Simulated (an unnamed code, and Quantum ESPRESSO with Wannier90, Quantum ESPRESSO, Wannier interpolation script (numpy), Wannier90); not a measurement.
## MnGa in the unnamed code and in Quantum ESPRESSO with Wannier90

The same cell of MnGa goes through two programs. Which numbers are robust?

Method: PBE, plane waves, spinors with spin–orbit coupling; Wannier interpolation on the unnamed code's states, and Quantum ESPRESSO with Wannier90.

## 1. The starting structure

The structure is hexagonal, space group P-6m2 (No. 187). Conventional cell: a = 2.747 Å, b = 2.747 Å, c = 4.119 Å, α = 90.00°, β = 90.00°, γ = 120.00°. Mn has 6 Ga at 2.60 Å and 6 Mn at 2.75 Å nearest. Nearest to Ga lie 6 Mn at 2.60 Å and 6 Ga at 2.75 Å. Farther neighbours are not listed.

Coordinates:

```cif
data_structure
_symmetry_space_group_name_H-M 'P-6m2'
_symmetry_Int_Tables_number 187
_cell_length_a 2.7474
_cell_length_b 2.7474
_cell_length_c 4.1188
_cell_angle_alpha 90.000
_cell_angle_beta 90.000
_cell_angle_gamma 120.000
_cell_volume 26.92
loop_
_atom_site_label
_atom_site_type_symbol
_atom_site_symmetry_multiplicity
_atom_site_Wyckoff_symbol
_atom_site_fract_x
_atom_site_fract_y
_atom_site_fract_z
_atom_site_occupancy
Mn1 Mn 1 a 0.00000 0.00000 0.00000 1
Ga1 Ga 1 d 0.33333 0.66667 0.50000 1
```

The cell is taken from the Materials Project. The cell comes from a database of computed structures and need not be a phase that has been made.

## 2. Self-consistent run, the unnamed code

Anomalous and spin Hall currents need spin–orbit coupling here, so the states are spinors from the start. The run fixes the density and the energy scale for the windows of the Wannier step. With the coupling on, the direction of the moments lowers the symmetry and decides which components may be finite. A path through the zone is solved too, as a test for the model.

Starting order: parallel moments, majority spin along (0.00, 0.00, 1.00).

File input.yaml:

```yaml
crystal:
  lattice:
    - [2.7474042958, 0.0, 0.0]
    - [-1.3737021479, 2.3793219146, 0.0]
    - [0.0, 0.0, 4.118838]
  atoms:
    - { symbol: Mn, position: [0.0, 0.0, 0.0], spin: 3.5, spin_axis: [0.0, 0.0, 1.0] }
    - { symbol: Ga, position: [0.33333333, 0.66666667, 0.5] }
kpoints:
  mp_grid: { grid: [9, 9, 5] }
  band_path:
    path:
      - [0.0, 0.0, 0.0]
      - [0.5, 0.0, 0.0]
      - [0.3333333333, 0.3333333333, 0.0]
      - [0.0, 0.0, 0.0]
      - [0.0, 0.0, 0.5]
      - [0.5, 0.0, 0.5]
    npoints: 15
scf:
  occupations: { method: fermi_dirac, width: 0.05 }
  n_extra_bands: 18
  max_iter: 120
hamiltonian:
  xc: pbe
  pseudopotentials: { kind: nc_fr }
magnetization:
  noncollinear: true
  spin_orbit: true
basis:
  ecutwfc: 1040.0
output:
  write_bands: true
  eigenvalues: true
checkpoint:
  write: ck
```

Launch:

```bash
> dft run input.yaml --threads 2 --pin off --max-ram 6144MiB --backend cpu --events-out ev --progress --plain --runs-dir out
```

Numbers of over 12 decimals in the logs are rounded to 6 here.

What it wrote:

```text
Warning: basis.ecutwfc = 1040 eV is below the records' recommended 1306.14654 eV, and the density's cutoff is lower with it unless basis.ecutrho_ratio is high enough to keep the records' density cutoff: compare with a run at a higher cutoff
scf.n_extra_bands = 18 over 28 filled bands (N_el = 28.0): the run solves 46 bands
Engine: dft, aarch64-unknown-linux-gnu
Pseudopotentials: kind: nc_fr
[...]
k-point 0: bands = [... 24 lower, 14.3642, 14.4545, 15.0774, 15.1264, 16.3390, 16.4210, 17.7582, 17.8094, ... 14 higher]
  k-point 1: bands = [... 24 lower, 14.4697, 14.8690, 15.0665, 15.1067, 16.3600, 16.4428, 17.7291, 17.7783, ... 14 higher]
  k-point 2: bands = [... 24 lower, 14.4936, 15.0170, 15.0765, 15.2381, 16.3927, 16.4770, 17.6822, 17.7306, ... 14 higher]
  k-point 56: bands = [... 24 lower, 14.1792, 14.3977, 14.5772, 15.4535, 15.7488, 17.0473, 17.6042, 17.6603, ... 14 higher]
[key lines of the parts left out:]
SCF converged after 17 iterations
Magnetization: |M| = 2.1002 μB,  M = (-0.0000, +0.0000, +2.1002) μB
Free energy (F): -5044.009182 eV
Fermi energy:    15.911889 eV
```

Run time: 77 s. Hardware: 2 threads of Arm Neoverse V1, shared host; peak memory 0.62 GiB.

This step gave:

* Fermi energy: 15.91 eV
* magnetization: 2.100 μB

The run ends ferromagnetic, in the typed pattern.

The cutoff lies under the one recommended for these potentials, to save time; total energies need not be converged at it.

## 3. The Wannier set

Hall sums need up to millions of k-points, far too many to solve directly. Wannier functions carry the Hamiltonian from a coarse mesh to any point. States in the frozen window are kept exactly on the mesh, and the wide outer window gives the s and p orbitals states to project on.

Trial orbitals: Mn 4s, Mn 4p, Mn 3d, Ga 4s and Ga 4p (26 spinor functions). The windows are counted from the Fermi energy of the run before: outer to 44.0 eV above it, frozen to 3.0 eV.

input.yaml, the sections that differ from step 2:

```yaml
kpoints:
  mp_grid: { grid: [9, 9, 5] }
checkpoint:
  read: ck
  post_process_only: true
output:
  wannier:
    kmesh: [6, 6, 4]
    projections:
      - { species: Mn, l: s, shell: 4 }
      - { species: Mn, l: p, shell: 4 }
      - { species: Mn, l: d, shell: 3 }
      - { species: Ga, l: s, shell: 4 }
      - { species: Ga, l: p, shell: 4 }
    seedname: w
    disentanglement:
      window: [4.47, 59.87]
      frozen_window: [4.47, 18.91]
      conv_tol: 1.0e-07
      mix: 1.0
    minimise: true
    conv_tol: 1.0e-05
    max_iter: 1500
    write_tb: true
    ahc: { kmesh: [18, 18, 12], sigma_tolerance_s_per_cm: 50.0 }
# crystal, scf, hamiltonian, magnetization, basis: as in step 2
```

What it wrote:

```text
[...]
Mn: the file doesn't list 4p, so it is added from the neutral free atom
[...]
Crystal: 2 atoms, lattice volume = 26.925 Å³
Basis set: ecut = 1040 eV, 2031 PW (Γ)
Bands: 46, of which v1, the nominal top of the filled ones, is band 28 counted from 1 (27 counted from 0)
Symmetry: 6 space group operations + 6 with time reversal
[...]
k-points: 57 of 405 (time reversal used)
[...]
WARN: <dir> 1182 periodic images of 1158 elements of H(R) lie 4.88e-4 to 1.95e-3 Å beyond their element's nearest image, near the 9.77e-4 Å window within which an element is shared among its images; whether they share it moves the interpolated H(k) by 2.8e-2 eV (Frobenius norm, root mean square over the Brillouin zone); at the model's own mesh points H(k) does not change
[key lines of the parts left out:]
Magnetization: |M| = 2.1002 μB,  M = (-0.0000, -0.0000, +2.1002) μB
Free energy (F): -5044.009182 eV
Fermi energy:    15.911889 eV
```

Wall time 3.3 min (2 threads); peak memory 1.4 GiB.

This step gave:

| Quantity | Value |
| --- | --- |
| gauge-invariant spread | 18.71 Å² |
| total spread | 23.92 Å² |
| line searches of the spread | 66 |
| subspace iterations | 370 |
| mean miss of frozen states between mesh points | 0.01367 eV |

The run warns that some states missed the solver's threshold; the test on the path below shows whether that reached the model.

## 4. Berry-phase sums

The Berry curvature peaks sharply where spin–orbit coupling splits states near the Fermi energy, so the sum is repeated on finer meshes, and a temperature smooths the occupation step.

A script picks the subspace from the projections, lowers the spread by a short descent, and takes spin and orbital operators from the orthonormalised projections. Pairs of states closer than 0.02 eV are damped in the spin and orbital sums (the key broadening serves the optics alone). Meshes are rounded to multiples of the Wannier mesh, and the results are averaged over the point group, which imposes its zeros and equalities. The tops of the windows are set anew from the energies on the Wannier mesh. Vectors are given as (σ_yz, σ_zx, σ_xy). The axis is that of the majority spin, which the programs print as a positive magnetization (up less down electrons); the magnetic moment of electrons points against their spin, so papers that count along it give the other sign.

File berry.in:

```
seed = w
model = projections
fermi_energy = 15.91189
temperature = 100
threads = 2
electrons = 10
moments = -0.000 0.000 2.081  -0.000 0.000 -0.051
meshes = 24 24 16  54 54 36  84 84 56
reduce_mesh = true
outer_window = 4.47 59.00
frozen_window = 4.47 18.91
subspace_iterations = 15
spread_steps = 150
start = atomic
broadening = 0.05
plane = -0.0 -0.5 -0.5  0 1 0  0 0 1
plane_points = 61
node_window = 0.2
node_mesh = 14
tight_binding_limit = true
bands_file = bands.tsv
path = 0 0 0  0.5 -0 0  0.33333333 0.33333333 0  0 0 0  0 0 0.5  0.5 -0 0.5
check_window = 1.5
```

Launch:

```bash
> python berry.py berry.in
```

What it wrote:

```text
Wannier interpolation of Berry-phase quantities

 bands 84, functions 26, k-points 144 (6 6 4), neighbours 8
 states in the outer window: 48 to 65; frozen: 13 to 16
 subspace: Omega_I = 18.7960 A^2 after 15 iterations; least singular value of the projections 1.03e-01; spread descent 150 steps; share on the trial orbitals 0.9878
 total spread 25.0409 A^2
   n      centre (A)                     spread (A^2)
   1    0.3700    0.4965    0.2524     1.0170
   2   -0.3066    0.4532   -0.2615     1.0005
   3    0.0288    0.2925   -0.5237     0.9803
   4   -0.0859    0.3450    0.5013     0.9864
   5   -0.6005    0.2366    0.1383     1.0780
   6    0.6162    0.2933   -0.1629     1.0119
[...]
sums are averaged over 12 operations of the point group (6 with time reversal)
 Fermi level of the model for 10 electrons at 100 K: 15.9295 eV (+18 meV from the typed one)

 bands on the path within 1.5 eV of the Fermi level: miss against the run's own, r.m.s. 12.9 meV, largest 126 meV (825 levels)
 model ready after 28 s

 anomalous Hall conductivity at the Fermi level (S/cm)
   mesh            T = 0: yz          zx          xy    |  T: yz          zx          xy       seconds   points summed
   24   24   16          0.0         0.0      -338.3  |         0.0         0.0      -328.8       6.4      9216
   54   54   36          0.0         0.0      -308.1  |         0.0         0.0      -303.3       9.5     13680
   84   84   56          0.0         0.0      -276.3  |         0.0         0.0      -296.7      31.2     46080
 mesh 24 24 16: spin Hall z:xy x:yz y:zx     -16.2      25.9     209.1; orbital    2728.1    1394.7    2078.9; Nernst   0.000   0.000  -0.005
 mesh 54 54 36: spin Hall z:xy x:yz y:zx     -20.8      14.5      96.5; orbital    2878.7    1314.8    2111.8; Nernst   0.000   0.000   0.105
 mesh 84 84 56: spin Hall z:xy x:yz y:zx     -33.5     -10.9      50.5; orbital    2779.4    1343.3    2074.4; Nernst   0.000   0.000   0.172
 without the off-diagonal position elements, mesh 54 54 36, at T:         0.0         0.0      -312.3
 largest part removed by the averaging on the shifted mesh 24 24 16 (noise of model and mesh): ahc 20, shc 92, ohc 54

 at the Fermi level, T = 100 K: states below 9.999, density of states 2.192 /eV a cell
 anomalous Nernst conductivity yz zx xy (A/(m K)):     0.000     0.000     0.172
 plasma energies xx yy zz (eV):    4.496    4.496    5.465
 spin moment of the model (muB):    0.000    0.000    2.136
 orbital moment about the atoms (muB):   0.0000   0.0000   0.0227
 spin Hall conductivity ((hbar/e) S/cm); rows current, columns field
   x         0.0        0.0        0.0
             0.0        0.0      -10.9
             0.0      -50.5        0.0
   y         0.0        0.0       10.9
             0.0        0.0        0.0
            50.5        0.0        0.0
   z         0.0      -33.5        0.0
            33.5        0.0        0.0
             0.0        0.0        0.0
 orbital (atom-centred) Hall conductivity ((hbar/e) S/cm); rows current, columns field
   x         0.0        0.0        0.0
             0.0        0.0     1343.3
             0.0    -2074.4        0.0
   y         0.0        0.0    -1343.3
             0.0        0.0        0.0
          2074.4        0.0        0.0
   z         0.0     2779.4        0.0
         -2779.4        0.0        0.0
             0.0        0.0        0.0
[...]
curvature map on 61 x 61 points: largest |Omega| x y z (A^2)       19.0      206.1       75.3

 touching points of neighbouring bands within 0.2 eV: 19 found (7 s; the search isn't exhaustive)
    k (fractional)              lower band  E-EF (eV)  Chern number
  -0.2795  -0.2831   0.1404       10       0.143 line or unresolved
  -0.4339  -0.2823   0.1317       10       0.138 line or unresolved
  -0.2848  -0.4366   0.1361       10       0.145 line or unresolved
  -0.2841  -0.2801  -0.1357       10       0.135 line or unresolved
   0.2436  -0.4894  -0.2784       10       0.008 line or unresolved
   0.2448   0.2442  -0.2779       10       0.009 line or unresolved
   0.0047  -0.3849  -0.2805       10      -0.071 line or unresolved
  -0.4902   0.2454  -0.2804       10      -0.003 line or unresolved
  -0.2809  -0.4378  -0.1403       10       0.145 line or unresolved
   0.2443  -0.4888   0.2777       10       0.010 line or unresolved
  -0.4264  -0.2856  -0.1257       10       0.136 line or unresolved
  -0.3615   0.0015  -0.2838       10      -0.160 line or unresolved
   0.2447   0.2441   0.2794       10       0.006 line or unresolved
  -0.4904   0.2437   0.2823       10      -0.011 line or unresolved
   0.3701   0.0053  -0.2824       10      -0.110 line or unresolved
   0.0027   0.3574  -0.2835       10      -0.167       +1
   0.2002   0.2009   0.4762       10       0.145       -1
  -0.3665   0.3628  -0.2830       10      -0.141 line or unresolved
   0.4935   0.4807  -0.2429       10       0.192 line or unresolved

 done after 91 s
```

Elapsed: 91 s, on 2 threads; peak memory 0.65 GiB.

The model follows the run's bands within 1.5 eV of the Fermi energy to 13 meV r.m.s. and 126 meV at worst, inside the 50 and 400 meV that were set as limits.

On the meshes from coarse to fine the Hall conductivity along the spin axis at 100 K reads -329, -303 and -297 S/cm. The last step changes it by about 2 %.

On the meshes from coarse to fine the spin Hall component z:xy at 100 K reads -16, -21 and -34 (hbar/e) S/cm. The last step changes it by about 38 %, so the sum is not converged.

T = 100 K, mesh [84, 84, 56]. The anomalous Hall conductivity, xy by shift of the Fermi energy, zero at the neutral filling:

shift of the Fermi energy (eV), anomalous Hall conductivity, xy (S/cm) and a bar from the least value:
```
    -1.50        776 ##############################
    -1.40        561 ###########################
    -1.30        461 #########################
    -1.20         68 ###################
    -1.10       -221 ###############
    -1.00       -130 ################
    -0.90       -357 ############
    -0.80       -493 ##########
    -0.65       -154 ################
    -0.55       -113 ################
    -0.45       -227 ##############
    -0.35       -134 ################
    -0.25       -177 ###############
    -0.15       -207 ###############
    -0.05       -244 ##############
     0.00       -297 #############
     0.05       -353 ############
     0.15       -504 ##########
     0.25       -311 #############
     0.35       -677 #######
     0.45      -1158 
     0.55       -913 ####
     0.65       -580 #########
     0.80       -184 ###############
     0.90       -184 ###############
     1.00       -182 ###############
     1.10       -249 ##############
     1.20       -246 ##############
     1.30       -351 #############
     1.40       -239 ##############
     1.50       -248 ##############
```

T = 100 K, mesh [84, 84, 56]. The spin Hall conductivity, z:xy by shift of the Fermi energy, zero at the neutral filling:

```
shift of the Fermi energy (eV)  spin Hall conductivity, z:xy ((hbar/e) S/cm)
                         -1.50                                          -556
                         -1.35                                          -261
                         -1.20                                         -90.7
                         -1.05                                         -57.4
                         -0.95                                          -6.4
                         -0.80                                           128
                         -0.65                                           -31
                         -0.50                                          -5.1
                         -0.35                                         -41.8
                         -0.20                                         -39.8
                         -0.05                                         -44.2
                          0.00                                         -33.5
                          0.05                                           -19
                          0.20                                         -47.4
                          0.35                                           -59
                          0.50                                          -309
                          0.65                                         -16.8
                          0.80                                         -15.2
                          0.95                                         -16.8
                          1.05                                            -2
                          1.20                                           1.2
                          1.35                                         -28.8
                          1.50                                         -23.6
```

## 5. SCF on spinors, Quantum ESPRESSO

The second program starts from the same cell and the same pattern of moments (typed as fractions of the valence charge, somewhat larger).

Starting order: parallel moments, majority spin along (0.00, 0.00, 1.00).

File scf.in:

```
&control
  calculation = 'scf', prefix = 'w', outdir = './tmp', pseudo_dir = './pseudo'
/
&system
  ibrav = 0, nat = 2, ntyp = 2
  ecutwfc = 82
  occupations = 'smearing', smearing = 'fd', degauss = 0.003675
  nbnd = 47
  noncolin = .true., lspinorb = .true.
  starting_magnetization(1) = 0.350, angle1(1) = 0.0000, angle2(1) = 0.0000
/
&electrons
  conv_thr = 1e-09, mixing_beta = 0.4, mixing_mode = 'plain', electron_maxstep = 100
/
CELL_PARAMETERS angstrom
 2.74740430 0.00000000 0.00000000
 -1.37370215 2.37932191 0.00000000
 0.00000000 0.00000000 4.11883800
ATOMIC_SPECIES
 Mn 1.0 Mn.upf
 Ga 1.0 Ga.upf
ATOMIC_POSITIONS crystal
 Mn 0.00000000 0.00000000 0.00000000
 Ga 0.33333333 0.66666667 0.50000000
K_POINTS automatic
 9 9 5 0 0 0
```

Launch:

```bash
> OMP_NUM_THREADS=1 mpirun -n 2 pw.x -nk 2 -in scf.in > scf.out
```

What it wrote:

```text
[excerpt: banner, timings and solver notes left out]
Program PWSCF v.7.5 starts
     bravais-lattice index     =            0
     lattice parameter (alat)  =       5.1918  a.u.
     unit-cell volume          =     181.6967 (a.u.)^3
     number of atoms/cell      =            2
     number of atomic types    =            2
     number of electrons       =        28.00
     number of Kohn-Sham states=           47
[...]
Called by *egterg:
     Called by h_psi:
     General routines
     Parallel routines
=------------------------------------------------------------------------------=
   JOB DONE.
=------------------------------------------------------------------------------=
=------------------------------------------------------------------------------=
   JOB DONE.
=------------------------------------------------------------------------------=
[key lines of the parts left out:]
total magnetization       =    -0.00     0.00     2.09 Bohr mag/cell
!    total energy              =    -370.73229955 Ry
the Fermi energy is    15.9115 ev
convergence has been achieved in  18 iterations
```

This step gave:

```
Fermi energy           : 15.91 eV
magnetization          : 0, 0, 2.09 μB
absolute magnetization : 2.43 μB
```

The run ends ferromagnetic, in the typed pattern.

(Part 1 of 2 ends here.)

[Logs and program files are shortened in this print: banners, set-up blocks, solver, clock and traceback lines can be left out without a mark of their own.]

[Logs are printed without paths, hosts, clocks, repeated set-up lines and the standing remarks that a program may print on its own settings, such as how far it seeks lower states.]

[Hosts, paths, dates, database ids (printed as entryN), source tags and the programs' standing remarks are cut or masked in the printed files.]

[Where a cell is said to come from a database of computed structures, the database is the Materials Project.]

[Lattice constants of own cells that a recipe calls measured were typed without a cited source.]
